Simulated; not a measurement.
**Angle-resolved view of the (001) face of MoSi2 (12-atom slab)**

How far below the vacuum do the levels of the (001) face of MoSi2 (12-atom slab) lie, and where along the normal do they sit?

Program: an electronic-structure code. Level of theory: DFT, PBE, plane-wave PAW, scalar-relativistic; PAW set soft_1. Results are calculated unless marked as measured.

The database entry behind the starting cell is an old determination (1927), so it need not match the best structure at ambient conditions.

### 1. Starting point

It takes space group I4/mmm (No. 139, tetragonal). The conventional cell has a = 3.200 Å, b = 3.200 Å, c = 7.861 Å, α = 90.00°, β = 90.00°, γ = 90.00°. Nearest to Mo lie 10 Si at 2.62 Å. Nearest to Si lie 5 Si at 2.61 to 2.63 Å and 5 Mo at 2.62 Å. Farther neighbours are not listed.

### 2. The crystal that the slab is cut from

The crystal itself, as given and without relaxation, is the reference for what the surface changes.

File input.yaml:

```yaml
crystal:
  lattice:
    - [-1.6, 1.6, 3.9305]
    - [1.6, -1.6, 3.9305]
    - [1.6, 1.6, -3.9305]
  atoms:
    - { symbol: Mo, position: [0.0, 0.0, 0.0] }
    - { symbol: Si, position: [0.667, 0.667, 0.0] }
    - { symbol: Si, position: [0.333, 0.333, 0.0] }
kpoints:
  mp_grid: { grid: [18, 18, 18] }
scf:
  occupations: { method: fermi_dirac, width: 0.05 }
  n_extra_bands: 12
hamiltonian:
  xc: pbe
  pseudopotentials: { kind: paw, paw: { folder: soft_1 } }
output:
  forces: true
  stress: true
  dos:
    projected: true
    de: 0.05
    e_range: [-30, 12]
    nscf_kmesh: { grid: [24, 24, 24] }
```

On the command line:

```sh
$ dft run input.yaml --threads 4 --pin off --max-ram 14336MiB --backend cpu --events-out ev --progress --plain --runs-dir out
```

Numbers of over 12 decimals in the logs are rounded to 6 here.

Log:

```text
basis.fft_grid_basis auto: the FFT boxes are laid along the combinations [[1, 0, 1], [0, 1, 1], [0, 0, 1]] of the cell's own vectors, 3.200, 3.200 and 4.535 Å long. The dense box has 24×24×32 points. Along the cell's own vectors, as sized, it would have 32×32×32, 1.78 times as many. Of the 16 symmetry operations that the crystal satisfies within crystal.symmetry.tolerance (time reversal apart; of a slab, those that k [...]
scf.n_extra_bands = 12 over 11 filled bands (N_el = 22.0): the run solves 23 bands
Engine: dft, x86_64-unknown-linux-gnu
Pseudopotentials: kind: paw
Pseudopotential: Mo, paw, valence charge 14, recommended cutoff 420 eV (normal), soft_1/Mo.paw
Pseudopotential: Si, paw, valence charge 4, recommended cutoff 420 eV (normal), soft_1/Si.paw
Functional definition: PBE
  parameter kappa = 0.804
  parameter beta = 0.066725
  exchange = pbe_x(kappa = kappa, mu = beta*pi^2/3)
  correlation = pbe_c(beta = beta)
Crystal: 3 atoms, lattice volume = 40.248 Å³
Basis set: ecut = 420 eV, 769 PW (Γ), FFT grids on a1+a3, a2+a3, a3, exchange–correlation on 48×48×64 points (8 copies of the dense FFT grid, shifted against one another)
Bands: 23, of which v1, the nominal top of the filled ones, is band 11 counted from 1 (10 counted from 0)
Symmetry: 16 space group operations
Space group: I4/mmm (ITA 139), of the structure as read, at distance tolerance 3.4e-5 Å
k-points: 480 of 5832
Non-local potential: Mo, projectors of the file, l = 0: 3, l = 1: 2, l = 2: 2, l = 3: 1
Non-local potential: Si, projectors of the file, l = 0: 2, l = 1: 2, l = 2: 1
PAW form: soft (Blöchl's): semilocal exchange-correlation on the pseudo side does not see the compensation charge
PAW one-centre angular grid: Mo, 590 points (default); XC on 64 Gauss nodes
PAW one-centre angular grid: Si, 110 points (default); XC on 64 Gauss nodes
Initial density: superposition of atomic densities (chi_scale 0.1, normalization cell, long waves kept (reshape's long-wave potential 0.00 eV rms))
Initial wavefunctions: pseudopotential atomic-orbital guess
Functional: x = pbe(κ = 0.804, μ = 0.219515), c = pbe(β = 0.066725)
SCF iter   1: F=—  HF=-6230.387320 eV  |F-HF|=—  |Δ(HF+E_count)|=         —  Δρ=9.30e-2  dr2=5.39e0  ethr=3.10e-3  ⟨swp⟩=5.5  Hψ=59902  notcnv=0  defer=437
preconditioner: auto → Kerker (q_TF=auto, 2.467 Å⁻¹)  [metal: Δε(μ)=0.030 eV  Ē_g=12.696 eV  σ=0.050 eV  W_gap=0.15  n_scr=10 (ndim 8)  ℏωp=21.9 eV  f_vac=0.000  D(μ)=0.62/eV (n_scr^D=2)]
SCF iter   2: F=—  HF=-6229.538502 eV  |F-HF|=—  |Δ(HF+E_count)|=   8.49e-1  Δρ=5.48e-2  dr2=1.81e0  ethr=3.10e-3  ⟨swp⟩=2.9  Hψ=22972  notcnv=0  defer=2093
SCF iter   3: F=—  HF=-6229.154030 eV  |F-HF|=—  |Δ(HF+E_count)|=   3.84e-1  Δρ=6.42e-3  dr2=7.79e-3  ethr=3.10e-3  ⟨swp⟩=3.0  Hψ=17777  notcnv=0  defer=2093
SCF iter   4: F=—  HF=-6229.153499 eV  |F-HF|=—  |Δ(HF+E_count)|=   5.31e-4  Δρ=1.52e-3  dr2=1.34e-3  ethr=3.54e-5  ⟨swp⟩=2.0  Hψ=23117  notcnv=0  defer=2157
SCF iter   5: F=—  HF=-6229.153245 eV  |F-HF|=—  |Δ(HF+E_count)|=   2.54e-4  Δρ=1.48e-4  dr2=4.90e-6  ethr=6.11e-6  ⟨swp⟩=2.4  Hψ=12800  notcnv=0  defer=2157
SCF iter   6: F=—  HF=-6229.153230 eV  |F-HF|=—  |Δ(HF+E_count)|=   1.47e-5  Δρ=2.01e-5  dr2=1.76e-7  ethr=2.23e-8  ⟨swp⟩=2.3  Hψ=14137  notcnv=0  defer=2157
SCF iter   7: F=-6229.153230 eV  HF=-6229.153230 eV  |F-HF|=4.17e-9  |Δ(HF+E_count)|=   1.70e-8  Δρ=3.55e-6  dr2=7.49e-9  ethr=4.55e-10  ⟨swp⟩=9.6  Hψ=55100  notcnv=0
SCF 1 converged in 7 iterations: F = -6229.153230 eV  dr2 = 7.49e-9
  greatest PAW one-centre occupation: 0.999 electrons in one spin orbital (limit 2), on the Mo atom at site 0 (counted from 0), in its partial waves of l = 0
NSCF: frozen V_eff on 1063 k-points
SCF converged after 7 iterations
Free energy (F): -6229.153230 eV
Harris-Foulkes:  -6229.153230 eV  (|F-HF|=4.17e-9)
Internal energy: -6229.151253 eV  (E = F + TS)
E sigma→0 (E₀):  -6229.152242 eV
Entropy (-TS):   -0.001978 eV (-0.659 meV/atom)
Fermi energy:    15.962269 eV
--- Per-component energies (eV) ---
  E_band       = -47.056289
  E_kinetic    = 512.019409
  E_local      = -1127.946998  (includes V_loc(G=0)·N_el)
  E_nonlocal   = 192.453203
  E_hartree    = 430.206200
  E_xc         = -293.292362
  E_vxc        = -320.952285  (∫ρ·V_xc dr)
  E_paw        = -4235.068710  (= ΣΔE_a)
  E_vpaw       = -163.043216  (= ΣTr[D̂ρ^β])
  E_aug_tail   = 0.000123  (compensation charges beyond the density's cutoff)
  E_ewald      = -1707.522119
  E_smearing   = -0.001978  (= −TS)
  E_closure    = 0.000000  (closes the sum)
  Σ components = -6229.153230   (vs F -6229.153230, Δ=0.00e0)
--- Forces (eV/Å), atoms counted from 1 ---
  atom   1  Mo     0.00000000     0.00000000     0.00000000
  atom   2  Si    -0.00000000    -0.00000000    -0.28346408
  atom   3  Si     0.00000000     0.00000000     0.28346408
  max |Σ_I F_I| component: 1.39e-17 eV/Å
--- Stress (GPa, compression-positive) ---
        2.661390       0.000000       0.000000
        0.000000       2.661390       0.000000
        0.000000       0.000000       1.440377
  P = ⅓ Tr σ = 2.2544 GPa (22.544 kbar)
--- Band table (eV; the first three rows and the last of 480) ---
  k-point 0: bands = [... 7 lower, 12.9478, 13.3060, 13.3060, 16.3765, 19.0427, 19.0810, 19.6030, 19.6030, ... 8 higher]
  k-point 1: bands = [... 7 lower, 12.9753, 13.0549, 13.7084, 16.0172, 18.7271, 19.2725, 19.4256, 19.6457, ... 8 higher]
  k-point 2: bands = [... 7 lower, 12.4495, 13.0610, 14.2563, 15.1507, 18.2873, 19.3287, 19.5523, 19.7446, ... 8 higher]
  k-point 479: bands = [... 7 lower, 13.6814, 15.3773, 15.3773, 15.4380, 15.4380, 16.5103, 20.5819, 21.1211, ... 8 higher]
```

The job ended after 28 s (4 threads of Intel Xeon at 2.50GHz (Skylake/Cascade Lake), shared host; peak memory 0.72 GiB).

Reading the cycles: dr2 is the Hartree energy of the density residual (eV), the measure of convergence; HF is the Harris–Foulkes estimate of the energy, which meets the free energy F at convergence.

Numbers from this step:

* free energy: -6229.1532 eV
* energy at zero smearing: -6229.1522 eV
* smearing term TS: 0.001978 eV
* Fermi energy: 15.96 eV
* symmetry operations: 16
* pressure: 2.254 GPa
* zero of energy: Fermi level
* share of occupied states in no projected shell: 0.0149 of the occupied states in the window
* DOS at the Fermi level: 0.2596 states/eV/cell

Recipe: projected DOS times atomic cross section and asymmetry factor (linear light, 0° from the polarisation), occupied states only, Fermi edge at 300 K, a Lorentzian width of 0.05 eV growing by 0.03 eV per eV of binding energy, and a resolution of 0.35 eV. Curves are cut 10 eV under the photon energy, above any shell that the free atom's threshold puts out of reach, or at the lower edge of the window: 11.2 eV at 21.2 eV, 14.9 eV at 60 eV, 14.9 eV at 900 eV, 14.9 eV at 1486.7 eV and 14.9 eV at 5950 eV. Matrix elements of the solid and inelastic losses aren't modelled, nor non-dipole terms, which matter above 3 keV.

How the area divides among the shells (%):

| shell | 21.2 eV | 60 eV | 900 eV | 1486.7 eV | 5950 eV |
| --- | --- | --- | --- | --- | --- |
| Mo 5s | 0.1 | 0.5 | 1.2 | 2.0 | 9.3 |
| Mo 4d | 94.6 | 57.7 | 71.9 | 67.7 | 35.4 |
| Si 3s | 1.9 | 16.6 | 18.8 | 24.2 | 51.9 |
| Si 3p | 3.2 | 25.1 | 7.8 | 5.8 | 2.4 |

Cross sections used, in Mb an electron:

| shell | 21.2 eV | 60 eV | 900 eV | 1486.7 eV | 5950 eV |
| --- | --- | --- | --- | --- | --- |
| Mo 5s | 0.022 | 0.023 | 5.2e-4 | 2.2e-4 | 1.5e-5 |
| Mo 4d | 5.0 | 0.24 | 0.0033 | 8.4e-4 | 8.0e-6 |
| Si 3s | 0.13 | 0.15 | 0.0016 | 5.3e-4 | 1.6e-5 |
| Si 3p | 0.15 | 0.13 | 4.1e-4 | 8.8e-5 | 7.5e-7 |

The DOS rests on a finite mesh, so a small value at the Fermi level is uncertain. At the Fermi level the DOS is 0.26 states/eV a cell, and on the broadened curves Mo 4d holds 67 % of the total there.

### 3. Relaxation

System of this step: Si2Mo. The cell holds 12 atoms: 8 Si and 4 Mo. Cell: a = 3.200 Å, b = 3.200 Å, c = 30.417 Å, α = 90.0°, β = 90.0°, γ = 90.0°. It derives from Si2Mo. How the cell was made: stoichiometric; both faces alike. Regions: L1, 1 atom (1 Si); L2, 1 atom (1 Mo); L3, 1 atom (1 Si); mid, 2 atoms (2 Si); rest, 7 atoms (4 Si and 3 Mo). Vacuum lies along c.

Levels and vacuum steps follow bond lengths, so the atoms are relaxed first. 4 atoms are held to stand for the bulk.

File input.yaml:

```yaml
crystal:
  lattice:
    - [3.2, 0.0, 0.0]
    - [0.0, 3.2, 0.0]
    - [0.0, 0.0, 30.417074]
  atoms:
    - { symbol: Si, position: [0.5, 0.5, 0.736989824] }
    - { symbol: Mo, position: [1.0, 1.0, 0.693830281] }
    - { symbol: Si, position: [0.5, 0.5, 0.650670738] }
    - { symbol: Si, position: [1.0, 1.0, 0.607769636] }
    - { symbol: Mo, position: [0.5, 0.5, 0.564610094] }
    - { symbol: Si, position: [1.0, 1.0, 0.521450551] }
    - { symbol: Si, position: [0.5, 0.5, 0.478549449] }
    - { symbol: Mo, position: [1.0, 1.0, 0.435389906] }
    - { symbol: Si, position: [0.5, 0.5, 0.392230364] }
    - { symbol: Si, position: [1.0, 1.0, 0.349329262] }
    - { symbol: Mo, position: [0.5, 0.5, 0.306169719] }
    - { symbol: Si, position: [1.0, 1.0, 0.263010176] }
kpoints:
  mp_grid: { grid: [10, 10, 1] }
scf:
  occupations: { method: fermi_dirac, width: 0.05 }
  n_extra_bands: 11
hamiltonian:
  xc: pbe
  pseudopotentials: { kind: paw, paw: { folder: soft_1 } }
output:
  forces: true
  write_potential: true
  volumetric_format: []
relax:
  f_tol: 0.03
  max_steps: 45
  constraints: [{ sites: [4, 5, 6, 7] }]
```

Log:

```text
[...]
Crystal: 12 atoms, lattice volume = 311.471 Å³
Basis set: ecut = 420 eV, 6117 PW (Γ), exchange–correlation on 48×48×432 points (8 copies of the dense FFT grid, shifted against one another)
Bands: 55, of which v1, the nominal top of the filled ones, is band 44 counted from 1 (43 counted from 0)
Symmetry: 16 space group operations
[...]
k-points: 21 of 100
[...]
SCF iter   1: F=—  HF=-24917.893822 eV  |F-HF|=—  |Δ(HF+E_count)|=         —  Δρ=5.69e-2  dr2=2.87e1  ethr=3.10e-3  ⟨swp⟩=12.5  Hψ=6958  notcnv=0  defer=3
[...]
SCF iter  10: F=-24913.580136 eV  HF=-24913.580138 eV  |F-HF|=1.65e-6  |Δ(HF+E_count)|=   1.16e-6  Δρ=1.59e-5  dr2=2.80e-6  ethr=2.56e-8  ⟨swp⟩=11.4  Hψ=10906  notcnv=0
SCF 1 converged in 10 iterations: F = -24913.580136 eV  dr2 = 2.80e-6
[...]
relax step   1: F+E_penalty+E_count = -24913.58013610 eV  Δ(F+E_penalty+E_count) = +0.000e0 eV  max|allowed force component| = 6.175e-1 eV/Å  Δτ_max = 0.0000 Å  (10 SCF iters, dr2 threshold 2.25e-5 eV, accepted)
[...]
iter 1 solved again at ethr=7.49e-5 eV; its pass at ethr=3.10e-3 eV (dr2=6.59e-2 eV) is discarded
[...]
SCF iter   6: F=-24913.646498 eV  HF=-24913.646507 eV  |F-HF|=8.49e-6  |Δ(HF+E_count)|=   1.72e-5  Δρ=2.65e-5  dr2=1.01e-5  ethr=2.71e-8  ⟨swp⟩=14.2  Hψ=12342  notcnv=0
SCF 2 converged in 6 iterations: F = -24913.646498 eV  dr2 = 1.01e-5
relax step   2: F+E_penalty+E_count = -24913.64649844 eV  Δ(F+E_penalty+E_count) = -6.636e-2 eV  max|allowed force component| = 1.446e-1 eV/Å  Δτ_max = 0.0863 Å  (6 SCF iters, dr2 threshold 2.38e-5 eV, accepted)
SCF iter   1: F=—  HF=-24913.648253 eV  |F-HF|=—  |Δ(HF+E_count)|=         —  Δρ=7.67e-4  dr2=9.81e-3  ethr=1.23e-5  ⟨swp⟩=2.9  Hψ=2426  notcnv=0  defer=49
[...]
SCF iter   6: F=-24913.647761 eV  HF=-24913.647761 eV  |F-HF|=4.20e-8  |Δ(HF+E_count)|=   5.71e-7  Δρ=1.02e-5  dr2=2.77e-7  ethr=1.48e-9  ⟨swp⟩=13.4  Hψ=10426  notcnv=0
SCF 3 converged in 6 iterations: F = -24913.647761 eV  dr2 = 2.77e-7
relax step   3: F+E_penalty+E_count = -24913.64776143 eV  Δ(F+E_penalty+E_count) = -1.263e-3 eV  max|allowed force component| = 2.263e-2 eV/Å  Δτ_max = 0.0115 Å  (6 SCF iters, dr2 threshold 1.31e-6 eV, accepted)
[...]
SCF iter   4: F=-24913.647762 eV  HF=-24913.647762 eV  |F-HF|=2.16e-8  |Δ(HF+E_count)|=   9.19e-9  Δρ=1.74e-6  dr2=2.71e-8  ethr=1.14e-10  ⟨swp⟩=9.2  Hψ=9272  notcnv=0
SCF 4 converged in 4 iterations: F = -24913.647762 eV  dr2 = 2.71e-8
relax step   4: F+E_penalty+E_count = -24913.64776157 eV  Δ(F+E_penalty+E_count) = -1.435e-7 eV  max|allowed force component| = 2.254e-2 eV/Å  Δτ_max = 0.0000 Å  (4 SCF iters, accepted)
NSCF: frozen V_eff on 21 k-points
the band table was solved once a step of the walk had ended and its energy, with any forces and stress, was formed, with the checks that follow a solve (6984 applications of the Hamiltonian). They found nothing against the state; the energy, forces and stress were not computed again (output.eigenvalues in the input reference)
SCF converged after 4 iterations
Free energy (F): -24913.647762 eV
[...]
Internal energy: -24913.625966 eV  (E = F + TS)
E sigma→0 (E₀):  -24913.636864 eV
Entropy (-TS):   -0.021796 eV (-1.816 meV/atom)
Fermi energy:    6.048752 eV
[...]
--- Forces (eV/Å), atoms counted from 1 ---
  atom   1  Si    -0.00000000     0.00000000     0.00744553
  atom   2  Mo    -0.00000000     0.00000000    -0.02254326
  atom   3  Si    -0.00000000     0.00000000    -0.00326048
  atom   4  Si    -0.00000000     0.00000000    -0.00989948
  atom   5  Mo     0.00000000     0.00000000     0.06081640
  atom   6  Si     0.00000000     0.00000000     0.30449388
  atom   7  Si     0.00000000     0.00000000    -0.30449388
  atom   8  Mo     0.00000000     0.00000000    -0.06081640
  atom   9  Si    -0.00000000     0.00000000     0.00989948
  atom  10  Si    -0.00000000     0.00000000     0.00326048
  atom  11  Mo    -0.00000000     0.00000000     0.02254326
  atom  12  Si    -0.00000000     0.00000000    -0.00744553
  max |Σ_I F_I| component: 1.47e-17 eV/Å
--- Band table (eV; the first three rows and the last of 21) ---
  k-point 0: bands = [... 40 lower, 6.4914, 6.4914, 6.5626, 6.5690, 6.6521, 6.7128, 7.1194, 7.2163, ... 7 higher]
  k-point 1: bands = [... 40 lower, 5.8000, 5.9696, 6.0782, 6.1211, 6.4188, 7.0300, 7.2481, 7.3769, ... 7 higher]
  k-point 2: bands = [... 40 lower, 5.0597, 5.3600, 5.5718, 5.7299, 6.5079, 6.8652, 7.1216, 7.6372, ... 7 higher]
  k-point 20: bands = [... 40 lower, 4.4820, 4.4820, 4.8302, 4.8302, 6.5435, 6.5435, 8.0933, 8.0933, ... 7 higher]
--- Relaxed structure (4 steps of the walk, 4 accepted, 0 SCFs on fresh bases) ---
  F+E_penalty+E_count = -24913.64776157 eV   max|allowed force component| = 2.254e-2 eV/Å
  atoms:
    - { symbol: Si, position: [0.5, 0.5, 0.734175] }
    - { symbol: Mo, position: [1.0, 1.0, 0.693412] }
    - { symbol: Si, position: [0.5, 0.5, 0.651259] }
    - { symbol: Si, position: [1.0, 1.0, 0.608031] }
    - { symbol: Mo, position: [0.5, 0.5, 0.564610] }
    - { symbol: Si, position: [1.0, 1.0, 0.521451] }
    - { symbol: Si, position: [0.5, 0.5, 0.478549] }
    - { symbol: Mo, position: [1.0, 1.0, 0.435390] }
    - { symbol: Si, position: [0.5, 0.5, 0.391969] }
    - { symbol: Si, position: [1.0, 1.0, 0.348741] }
    - { symbol: Mo, position: [0.5, 0.5, 0.306588] }
    - { symbol: Si, position: [1.0, 1.0, 0.265825] }
```

The job ended after 56 s (4 threads; peak memory 0.92 GiB).

Step by step:

| step | energy less that of the first step (eV) | largest force component (eV/Å) |
| --- | --- | --- |
| 1 | 0.0000 | 0.6175 |
| 2 | -0.0664 | 0.1446 |
| 3 | -0.0676 | 0.0226 |
| 4 | -0.0676 | 0.0225 |

Forces are held to the 16 operations that the run works with; a distortion that breaks them can't arise in this run.

The atoms that moved most (Å):

| atom | dx | dy | dz | length |
| --- | --- | --- | --- | --- |
| Si12 | 0.000 | 0.000 | 0.086 | 0.086 |
| Si1 | 0.000 | 0.000 | -0.086 | 0.086 |
| Si3 | 0.000 | 0.000 | 0.018 | 0.018 |
| Si10 | 0.000 | 0.000 | -0.018 | 0.018 |
| Mo11 | 0.000 | 0.000 | 0.013 | 0.013 |
| Mo2 | 0.000 | 0.000 | -0.013 | 0.013 |
| Si4 | 0.000 | 0.000 | 0.008 | 0.008 |
| Si9 | 0.000 | 0.000 | -0.008 | 0.008 |

Final coordinates:

```cif
data_structure
_symmetry_space_group_name_H-M 'P 1'
_symmetry_Int_Tables_number 1
_cell_length_a 3.2000
_cell_length_b 3.2000
_cell_length_c 30.4171
_cell_angle_alpha 90.000
_cell_angle_beta 90.000
_cell_angle_gamma 90.000
_cell_volume 311.47
loop_
_atom_site_label
_atom_site_type_symbol
_atom_site_fract_x
_atom_site_fract_y
_atom_site_fract_z
_atom_site_occupancy
Si1 Si 0.50000 0.50000 0.73418 1
Mo2 Mo 0.00000 0.00000 0.69341 1
Si3 Si 0.50000 0.50000 0.65126 1
Si4 Si 0.00000 0.00000 0.60803 1
Mo5 Mo 0.50000 0.50000 0.56461 1
Si6 Si 0.00000 0.00000 0.52145 1
Si7 Si 0.50000 0.50000 0.47855 1
Mo8 Mo 0.00000 0.00000 0.43539 1
Si9 Si 0.50000 0.50000 0.39197 1
Si10 Si 0.00000 0.00000 0.34874 1
Mo11 Mo 0.50000 0.50000 0.30659 1
Si12 Si 0.00000 0.00000 0.26582 1
```

This step gave:

| Item | Value |
| --- | --- |
| free energy | -24913.6478 eV |
| energy at zero smearing | -24913.6369 eV |
| smearing term TS | 0.02180 eV |
| Fermi energy | 6.049 eV |
| work function, upper face | 4.485 eV |
| work function, lower face | 4.485 eV |

The relaxation ends 5.6 meV an atom lower, with a largest force component of 0.023 eV/Å on the free atoms.

(Part 1 of 4 ends here.)

[Logs are printed without paths, hosts, clocks, repeated set-up lines and the standing remarks that a program may print on its own settings, such as how far it seeks lower states.]

[Hosts, paths, dates, database ids (printed as entryN), source tags and the programs' standing remarks are cut or masked in the printed files.]

[Maps of the electrostatic potential energy from the program leave out the sawtooth potential of an applied field or a dipole correction, so their vacuum need not be flat; work functions include it.]
